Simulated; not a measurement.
# Lattice dynamics of RbH (Fm-3m), part 2 of 3

Wanted: phonon frequencies of RbH (Fm-3m) and what follows from them.

DFT LDA, scalar-relativistic, plane waves, PAW; PAW set soft_1.

So far. Step 4 (Tight relaxation): The forces vanish by symmetry and the pressure is -0.010 GPa, within the tolerances set. The cell now holds 24.24 Å³/atom. The relaxed cell has a = 5.788 Å (conventional setting).

The database entry behind the starting cell differs from later determinations by our own check (0.1 to 0.3 % short, probably kX units), so it need not match the best structure at ambient conditions.

### 5. Zone-centre response

The zone centre comes first: it holds the modes that light can see, as far as symmetry allows. The response to a homogeneous field gives the Born charges and the dielectric tensor.

input.yaml reads:

```yaml
crystal:
  lattice:
    - [0.0, 2.8939087476, 2.8939087476]
    - [2.8939087476, 0.0, 2.8939087476]
    - [2.8939087476, 2.8939087476, 0.0]
  atoms:
    - { symbol: Rb, position: [0.0, 0.0, 0.0] }
    - { symbol: H, position: [0.5, 0.5, 0.5] }
kpoints:
  mp_grid: { grid: [8, 8, 8] }
hamiltonian:
  xc: lda
  pseudopotentials: { kind: paw, paw: { folder: soft_1 }, xc_functional: pbe }
scf:
  occupations: { method: fixed }
output:
  eigenvalues: true
phonons:
  method: dfpt
  dielectric: true
  rigid_motions: translations
```

Run with:

```console
$ dft run input.yaml --threads 4 --pin off --max-ram 10240MiB --backend cpu --events-out ev --progress --plain --runs-dir out
```

Numbers of over 12 decimals in the logs are rounded to 6 here.

Output:

```text
[...]
Crystal: 2 atoms, lattice volume = 48.471 Å³
Basis set: ecut = 420 eV, 941 PW (Γ), exchange–correlation on 60×60×60 points (8 copies of the dense FFT grid, shifted against one another)
Bands: 9, of which v1, the nominal top of the filled ones, is band 5 counted from 1 (4 counted from 0)
Symmetry: 48 space group operations
k-points: 59 of 512 (irreducible under 8 space group operations, time reversal used)
[...]
SCF iter   1: F=—  HF=-3187.223358 eV  |F-HF|=—  |Δ(HF+E_count)|=         —  Δρ=3.80e-2  dr2=1.16e0  ethr=3.10e-3  ⟨swp⟩=5.1  Hψ=3393  notcnv=0  defer=112
[...]
SCF iter   8: F=-3186.799050 eV  HF=-3186.799050 eV  |F-HF|=3.87e-11  |Δ(HF+E_count)|=   1.30e-9  Δρ=3.62e-7  dr2=5.32e-11  ethr=1.00e-12  ⟨swp⟩=8.3  Hψ=3983  notcnv=0
SCF 1 converged in 8 iterations: F = -3186.799050 eV  dr2 = 5.32e-11
[...]
DFPT response loops at Γ: preconditioner auto → none (the input reference at scf.mixing.eps_inf says where Resta's filter doesn't serve); β = 0.50; Broyden in place of MSR1
── the response to a field inside a basis, on 8×8×8 k-points: an SCF that follows is theirs, and a resumed run solves both again ──
Bands: 6, of which v1, the nominal top of the filled ones, is band 5 counted from 1 (4 counted from 0)
k-points: 60 of 512 (irreducible under 12 space group operations)
[...]
Eigensolver: Dense (60 Hₖ)
SCF iter   1: F=—  HF=-3186.798883 eV  |F-HF|=—  |Δ(HF+E_count)|=         —  Δρ=1.20e-4  dr2=1.14e-6  ethr=1.00e-1
[...]
SCF iter   3: F=-3186.798884 eV  HF=-3186.798884 eV  |F-HF|=6.81e-10  |Δ(HF+E_count)|=   2.51e-7  Δρ=4.96e-6  dr2=3.69e-9  ethr=2.54e-9
SCF 1 converged in 3 iterations: F = -3186.798884 eV  dr2 = 3.69e-9
[...]
SCF converged after 8 iterations
Free energy (F): -3186.799050 eV
[...]
Internal energy: -3186.799050 eV  (E = F + TS)
E sigma→0 (E₀):  -3186.799050 eV
Fermi energy:    2.909944 eV
[...]
--- Band table (eV; the first three rows and the last of 59) ---
[...]
--- Phonons (Γ-DFPT): 2 representative perturbations + reference, on 59 of 512 k-points (Σ response iterations 6) ---
  k mesh reduced under 8 symmetry operations, with k and −k counted as one. Each operation leaves every solved perturbation unchanged. A smaller set is not considered because the run solves the response to a homogeneous field
  ASR residual: 8.556e-4 → 0.000e0 eV/Å²; symmetrization residual: 5.454e-8 eV/Å²
  ASR residual per site (eV/Å²): 8.56e-4 6.68e-5
  Γ frequencies (cm⁻¹): 0.00 0.00 0.00 481.33 481.33 481.33
  ε∞ (high-frequency dielectric tensor):
        3.136767     0.000000    -0.000000
        0.000000     3.136767    -0.000000
       -0.000000    -0.000000     3.136767
  ε⁰ (static dielectric tensor: ions relaxed, cell fixed):
        7.816885    -0.000000     0.000000
       -0.000000     7.816885    -0.000000
        0.000000    -0.000000     7.816885
  ε⁰ − ε∞ (ionic part):
        4.680118    -0.000000     0.000000
       -0.000000     4.680118     0.000000
        0.000000     0.000000     4.680118
  softest optical mode at Γ: 481.33 cm⁻¹; the repairs (sum rule, projections) moved no ω² at Γ by more than (4.26 cm⁻¹)²
  Born effective charges Z* (e; rows j = field, columns β = displacement):
    site 0:
         1.03155    0.00000    0.00000
        -0.00000    1.03155    0.00000
        -0.00000   -0.00000    1.03155
    site 1:
        -1.03155   -0.00000   -0.00000
         0.00000   -1.03155   -0.00000
         0.00000    0.00000   -1.03155
  Z* charge neutrality: 1.110e-3 e pre-enforcement
  solved inside a basis spanned on kpoints, on 8×8×8 k-points, its susceptibility summed on 12×12×12: ε∞ is read to err by 7.2e-3, Z* by 1.0e-2 e (field_mesh: kpoints solves on kpoints); Z* is corrected for what the basis lacks
  optical modes at Γ without the LO–TO term, one row a degenerate level:
      ω (cm⁻¹)  modes    IR ((D/Å)²/amu)
        481.33      3            73.9259
  optical modes at Γ + LO–TO along q̂ = [1.0000, 0.0000, 0.0000]:
      ω (cm⁻¹)  modes    IR ((D/Å)²/amu)
        481.33      2            49.2840
        759.84      1            24.6420
  optical modes at Γ + LO–TO along q̂ = [0.0000, 1.0000, 0.0000]:
      ω (cm⁻¹)  modes    IR ((D/Å)²/amu)
        481.33      2            49.2840
        759.84      1            24.6420
  optical modes at Γ + LO–TO along q̂ = [0.0000, 0.0000, 1.0000]:
      ω (cm⁻¹)  modes    IR ((D/Å)²/amu)
        481.33      2            49.2840
        759.84      1            24.6420
```

Run time: 6.2 s. Hardware: 4 threads of Arm Neoverse V1, shared host; peak memory 0.43 GiB.

Reading the cycles: dr2 is the Hartree energy of the density residual (eV), the measure of convergence; HF is the Harris–Foulkes estimate of the energy, which meets the free energy F at convergence.

This step gave:

```yaml
sum_rule_residual_before_enforcement: 8.56e-4 eV/Å²
miss_of_the_charge_sum_rule: 0.001110 e
estimated_error_of_the_dielectric_tensor: 0.007189
estimated_error_of_the_born_charges: 0.01017 e
point_group: m-3m
highest_optical_mode_at_the_zone_centre_no_lo_to_term: 481.3 cm⁻¹
lowest_optical_zone_centre_mode: 481.3 cm⁻¹
mean_high_frequency_dielectric_constant: 3.137
largest_born_charge_third_of_the_trace: 1.032 e
mean_static_dielectric_constant: 7.817
top_of_the_zone_centre_spectrum_with_the_field: 759.8 cm⁻¹
```

Without the LO-TO term. Patterns of degenerate modes are one choice out of their space. Modes at Γ, with each element's share of the kinetic energy:

```
mode  frequency (cm⁻¹)  symmetry  Rb %  H %
   1               0.0  acoustic    99    1
   2               0.0  acoustic    99    1
   3               0.0  acoustic    99    1
   4             481.3       T1u     1   99
   5             481.3       T1u     1   99
   6             481.3       T1u     1   99
```

Displacements in mode 6 (481.3 cm⁻¹), the largest set to 1:
```
Rb1  0.00  0.00 -0.01
H2   0.00  0.00  1.00
```

Optical modes at the zone centre, without and with the macroscopic field of the longitudinal modes; each column is sorted by frequency, so a row need not hold one and the same mode. Modes with and without the field, by row:

```
rank among optical modes  no field (cm⁻¹)  q along (1, 0, 0) (cm⁻¹)
                       1            481.3                     481.3
                       2            481.3                     481.3
                       3            481.3                     759.8
```

Born charge (rows field, columns displacement) (e), principal values of the symmetric part by kind of site:

```
atom  atoms with these values    low  middle   high   mean
 Rb1                        1   1.03    1.03   1.03   1.03
  H2                        1  -1.03   -1.03  -1.03  -1.03
```

In full for Rb1:

```
1.03 0.00 0.00
0.00 1.03 0.00
0.00 0.00 1.03
```

High-frequency dielectric tensor:

```
3.14 0.00 0.00
0.00 3.14 0.00
0.00 0.00 3.14
```

Static dielectric tensor (ions relaxed, fixed cell):

```
7.82 0.00 0.00
0.00 7.82 0.00
0.00 0.00 7.82
```

Transverse modes. Lines of the infrared spectrum (strongest = 100):

```
position (cm⁻¹)  label  relative intensity
            481    T1u                 100
```

Before it was imposed, the acoustic sum rule was missed by 8.6e-4 eV/Å² and the charge sum rule by 0.0011 e. Small misses are needed for a sound result but don't prove that mesh and cutoff are converged. The lowest optical mode is real, 481 cm⁻¹.

### 6. The dispersion

Stability and thermal properties need the whole zone. Linear response on a 4×4×4 q mesh gives force constants as far as a supercell of that size would, and the tensors from the zone-centre run are typed in so that the long-range dipole term is interpolated apart.

input.yaml, the sections that differ from step 5:

```yaml
phonons:
  method: dfpt
  qmesh: [4, 4, 4]
  temperatures: { t_max: 1000, t_step: 50 }
  qpath:
    path:
      - [[0.0, 0.0, 0.0], [0.5, 0.0, 0.5], [0.625, 0.25, 0.625]]
      - [[0.375, 0.375, 0.75], [0.0, 0.0, 0.0], [0.5, 0.5, 0.5], [0.5, 0.25, 0.75], [0.5, 0.0, 0.5]]
    npoints: 10
  non_analytic_term:
    high_frequency_dielectric_tensor: [[3.1368, 0.0, 0.0], [0.0, 3.1368, 0.0], [0.0, 0.0, 3.1368]]
    born_effective_charges:
      - { species: Rb, tensor: [[1.0316, 0.0, 0.0], [0.0, 1.0316, 0.0], [0.0, 0.0, 1.0316]] }
      - { species: H, tensor: [[-1.0316, 0.0, 0.0], [0.0, -1.0316, 0.0], [0.0, 0.0, -1.0316]] }
    source: "zone-centre run at this cell"
# crystal, kpoints, hamiltonian, scf, output: as in step 5
```

Output:

```text
[...]
Crystal: 2 atoms, lattice volume = 48.471 Å³
Basis set: ecut = 420 eV, 941 PW (Γ), exchange–correlation on 60×60×60 points (8 copies of the dense FFT grid, shifted against one another)
Bands: 9, of which v1, the nominal top of the filled ones, is band 5 counted from 1 (4 counted from 0)
Symmetry: 48 space group operations
k-points: 29 of 512
[...]
SCF iter   1: F=—  HF=-3187.223376 eV  |F-HF|=—  |Δ(HF+E_count)|=         —  Δρ=3.80e-2  dr2=1.15e0  ethr=3.10e-3  ⟨swp⟩=5.0  Hψ=1670  notcnv=0  defer=52
[...]
SCF iter   9: F=-3186.799050 eV  HF=-3186.799050 eV  |F-HF|=0.00e0  |Δ(HF+E_count)|=  2.91e-11  Δρ=3.56e-8  dr2=5.67e-13  ethr=1.00e-12  ⟨swp⟩=9.0  Hψ=1603  notcnv=0
SCF 1 converged in 9 iterations: F = -3186.799050 eV  dr2 = 5.67e-13
[...]
NSCF: frozen V_eff on 29 k-points
[...]
DFPT response loops at q = (0, 0, 0) (fractional): preconditioner auto → none (the input reference at scf.mixing.eps_inf says where Resta's filter doesn't serve); β = 0.50; Broyden in place of MSR1
[...]
SCF converged after 9 iterations
Free energy (F): -3186.799050 eV
[...]
Internal energy: -3186.799050 eV  (E = F + TS)
E sigma→0 (E₀):  -3186.799050 eV
Fermi energy:    2.909941 eV
[...]
--- Band table (eV; the first three rows and the last of 29) ---
[...]
--- Phonons (Γ-DFPT): 2 representative perturbations + reference (Σ response iterations 6) ---
  ASR residual: 8.806e-5 → 0.000e0 eV/Å²; symmetrization residual: 3.195e-8 eV/Å²
  ASR residual per site (eV/Å²): 8.81e-5 9.46e-6
  Γ frequencies (cm⁻¹): 0.00 0.00 0.00 481.33 481.33 481.33
--- Phonons (arbitrary-q DFPT): 8 irreducible q on the 4×4×4 mesh ---
  q = [0.0000, 0.0000, 0.0000] (star 1, of the zone-centre solve; hermiticity 7.53e-8, symmetrization 2.25e-14): -0.00 -0.00 -0.00 481.33 481.33 481.33
  q = [0.0000, 0.0000, 0.2500] (star 8, 2 solved perturbations on 288 of 512 k-point pairs; hermiticity 1.03e-7, symmetrization 1.12e-13): 43.01 43.01 66.18 521.13 521.13 759.61
[...]
q = [0.0000, 0.2500, 0.2500] (star 6, 4 solved perturbations in 528 linear systems a pass and spin channel, the states on 164 of 512 k-point pairs; hermiticity 5.32e-8, symmetrization 1.09e-13): 38.34 38.34 78.72 511.84 511.84 712.09
[...]
sum rule: each row above includes the acoustic sum rule's correction from the zone centre's row sums; it moved no ω² by more than (1.60 cm⁻¹)²
  mesh force constants: q→R imaginary residual 3.46e-18; ASR residual 8.806e-5 → 0.000e0 eV/Å²; symmetrization residual 1.110e-15 eV/Å²
  interpolated dispersion: 63 rows × 6 modes
  density of states and harmonic sums: on the 20×20×20 q-mesh, interpolated from the force constants of a 4×4×4 supercell (with the dipole–dipole term of supplied tensors)
  largest difference from the sums on the solved wave vectors: F 1.37e-2 eV, S 1.78e-5 and C_V 3.97e-6 eV/K
  zero-point energy: 0.122693 eV/cell   skipped modes (ω ≤ 0): 3   left out of the sums: 6.25e-5 of the cell's modes: C_V's classical limit lies that fraction below 3 k_B per atom; for a crystal, a wire or a layer, F and S can be off by more, and a phonons.interpolated_qmesh denser along its periods is the remedy for the sampling
```

It took 41 s on 4 threads; peak memory 0.73 GiB.

This step gave:

```yaml
sum_rule_residual_before_enforcement: 8.81e-5 eV/Å²
lowest_frequency_on_the_path: 0 cm⁻¹
highest_frequency_on_the_path_or_at_a_solved_wavevector: 759.9 cm⁻¹
mean_frequency: 329.9 cm⁻¹
debye_temperature_second_moment: 793 K
logarithmic_mean_frequency: 191.9 cm⁻¹
lowest_mode_on_the_q_mesh_acoustic_modes_at_gamma_apart: 38.34 cm⁻¹
zero_point_energy_per_atom: 61.35 meV
heat_capacity_at_300_k: 18.99 J/(mol atoms K)
vibrational_entropy_at_300_k: 30.61 J/(mol atoms K)
edges_of_the_widest_gap_between_branches_on_path_and_mesh: 95.4, 481.3 cm⁻¹
```

Frequencies (cm⁻¹) solved at each irreducible wavevector; negative means imaginary. Frequencies by wavevector, by row:

```
q in reciprocal lattice units  star  mode 1  mode 2  mode 3  mode 4  mode 5  mode 6
                        0 0 0     1       0       0       0   481.3   481.3   481.3
                     0 0 0.25     8      43      43    66.2   521.1   521.1   759.6
                     0 0 -0.5     4      57      57    95.4   555.7   555.7   758.5
                  0 0.25 0.25     6    38.3    38.3    78.7   511.8   511.8   712.1
                  0 0.25 -0.5    24      55    67.9    87.2     541   565.6   678.2
                 0 0.25 -0.25    12    56.9    62.8    83.5   550.2   550.2   718.1
                  0 -0.5 -0.5     3    51.2    51.2    92.2   525.5   525.5   608.9
              0.25 -0.5 -0.25     6    66.6      77      77   574.5   574.5   611.8
```

Interpolated from a 4×4×4 q mesh, with the LO-TO term (at Γ the limit along the path; where Γ stands inside the path, tables give the limit on arrival). Phonon branches along the path, in cm⁻¹:

```
    point  branch 1  branch 2  branch 3  branch 4  branch 5  branch 6
        Γ         0         0         0       481       481       760
  halfway        38        38        79       512       512       712
        X        51        51        92       526       526       609
  halfway        53        60        90       530       557       605
        U        57        74        84       542       592       624
jump to K        57        74        84       542       592       624
  halfway        48        51        74       530       534       740
        Γ         0         0         0       481       481       760
  halfway        43        43        66       521       521       760
        L        57        57        95       556       556       758
  halfway        59        69        88       555       565       702
        W        67        77        77       574       574       612
  halfway        60        61        88       543       571       600
        X        51        51        92       526       526       609
```

The phonon branches as a text plot (rows in cm⁻¹):

```
    744 |******                 *********************
    712 |      *             ***                     **
    681 |       *           *                          *
    649 |        *         *                            *
    617 |         ****** **                              ***  ***
    586 |               ****                            ******
    554 |              * *******              ***********  ****
    522 |      **********       **         ***                ***
    491 |******                   *********
    459 |
    427 |
    396 |
    364 |
    332 |
    301 |
    269 |
    237 |
    206 |
    174 |
    142 |
    111 |                                        **
     79 |    *********************          *****  **************
     47 |  **************************     ***************    ****
     16 |****                     *********
         Γ           X  U|K            Γ         L        W     X
```

Tetrahedra on a 20×20×20 mesh, mean over bins of 10 cm-1. Interpolated from a 4×4×4 q mesh. Table of phonon density of states by wavenumber; read off at these points:

wavenumber (cm⁻¹), phonon density of states (1/cm⁻¹/cell) and a bar:
```
        5     0.0001 
       35     0.0115 ####
       55     0.0942 ##############################
       85     0.0677 ######################
      105     0.0000 
      135     0.0000 
      165     0.0000 
      185     0.0000 
      215     0.0000 
      245     0.0000 
      265     0.0000 
      295     0.0000 
      315     0.0000 
      345     0.0000 
      375     0.0000 
      395     0.0000 
      425     0.0000 
      455     0.0000 
      475     0.0000 
      505     0.0065 ##
      525     0.0212 #######
      555     0.0505 ################
      585     0.0046 #
      605     0.0032 #
      635     0.0043 #
      665     0.0051 ##
      685     0.0059 ##
      715     0.0074 ##
      735     0.0088 ###
      755     0.0110 ####
      765     0.0002
```

The partial phonon density of states has structure finer than the step of the table below, so its rows give means over 25 cm⁻¹, whole bins alone (the curve runs from -10 to 793 cm⁻¹). Peaks (cm⁻¹: height): H 550.3: 0.0457, 747.2: 0.0101; Rb 55.6: 0.0775, 85.9: 0.0515.

Phonopy on the run's constants, 17x17x17 mesh, Gaussian sigma 5.7 cm-1. Interpolated from a 4×4×4 q mesh. The partial phonon density of states by wavenumber; means over each step; values in 1/cm⁻¹/cell:

```
wavenumber (cm⁻¹)        H       Rb
               25   5.2e-5  0.00650
               50   1.6e-4   0.0513
               75   8.1e-5   0.0470
              100   1.1e-5   0.0146
              125        0   3.0e-6
              150        0        0
              175        0        0
              200        0        0
              225        0        0
              250        0        0
              275        0        0
              300        0        0
              325        0        0
              350        0        0
              375        0        0
              400        0        0
              425        0        0
              450        0        0
              475   4.9e-4   4.7e-6
              500  0.00550   4.1e-5
              525   0.0207   1.0e-4
              550   0.0384   7.3e-5
              575   0.0137   1.9e-5
              600  0.00283   6.4e-7
              625  0.00407        0
              650  0.00467        0
              675  0.00549        0
              700  0.00653   5.3e-6
              725  0.00792   1.5e-5
              750  0.00869   3.6e-5
              775   6.7e-4   3.9e-6
```

Second derivatives of the energy by pair, one row for each kind of neighbour of each atom listed. Each entry sums the pair over the periodic images of the supercell that the q mesh stands for, and in a polar crystal it holds the long-range dipole part too. Force constants by pair, by row:

```
atom  neighbour  distance (Å)  third of the trace (eV/Å²)  along the pair's line (eV/Å²)
 Rb1     itself             0                       1.669                              –
 Rb1          H         2.894                     -0.2062                        -0.3362
 Rb1         Rb         4.093                     -0.0427                        -0.2781
 Rb1          H         5.012                      0.0068                         0.0863
 Rb1         Rb         5.788                     -0.0011                        -0.0369
 Rb1          H         6.471                      0.0069                         0.0447
 Rb1         Rb         7.089                     -0.0067                        -0.0327
  H2     itself             0                       1.325                              –
  H2         Rb         2.894                     -0.2062                        -0.3362
  H2          H         4.093                     -0.0014                        -0.1235
  H2         Rb         5.012                      0.0068                         0.0863
  H2          H         5.788                     -0.0326                        -0.1106
  H2         Rb         6.471                      0.0069                         0.0447
  H2          H         7.089                     -0.0042                        -0.0259
```

Harmonic thermodynamic functions per atom, from the density of states. Interpolated from a 4×4×4 q mesh. Thermodynamic functions, by row:

```
T (K)  F_vib (meV/atom)  S (J/mol-atom/K)  C_V (J/mol-atom/K)
    0             61.35                 0                   0
   50             60.07             6.904               9.351
  100             54.42             14.32               11.79
  200             34.45             23.59                15.6
  300              6.24             30.61               18.99
  400            -28.56             36.37               21.04
  500            -68.84             41.21               22.24
  600            -113.7             45.34               22.98
  700            -162.6             48.92               23.46
  800              -215             52.07               23.79
  900            -270.4             54.89               24.02
 1000            -328.7             57.43               24.19
```

Harmonic mean-square displacement, third of the trace. Interpolated from a 4×4×4 q mesh. Mean square displacements, by row:

```
T (K)  Rb1 U_eq (Å²)  H2 U_eq (Å²)
    0         0.0033       0.02938
  100        0.00928       0.03186
  300         0.0266       0.04219
  600        0.05296       0.06717
```

Symmetry leaves 8 wavevectors to solve. The lowest mode among them, the acoustic zeros apart, lies at q = (0, 0.25, 0.25) and is real, 38.3 cm⁻¹.

(Part 2 of 3 ends here.)

[Logs are printed without paths, hosts, clocks, repeated set-up lines and the standing remarks that a program may print on its own settings, such as how far it seeks lower states.]

[Hosts, paths, dates, database ids (printed as entryN), source tags and the programs' standing remarks are cut or masked in the printed files.]
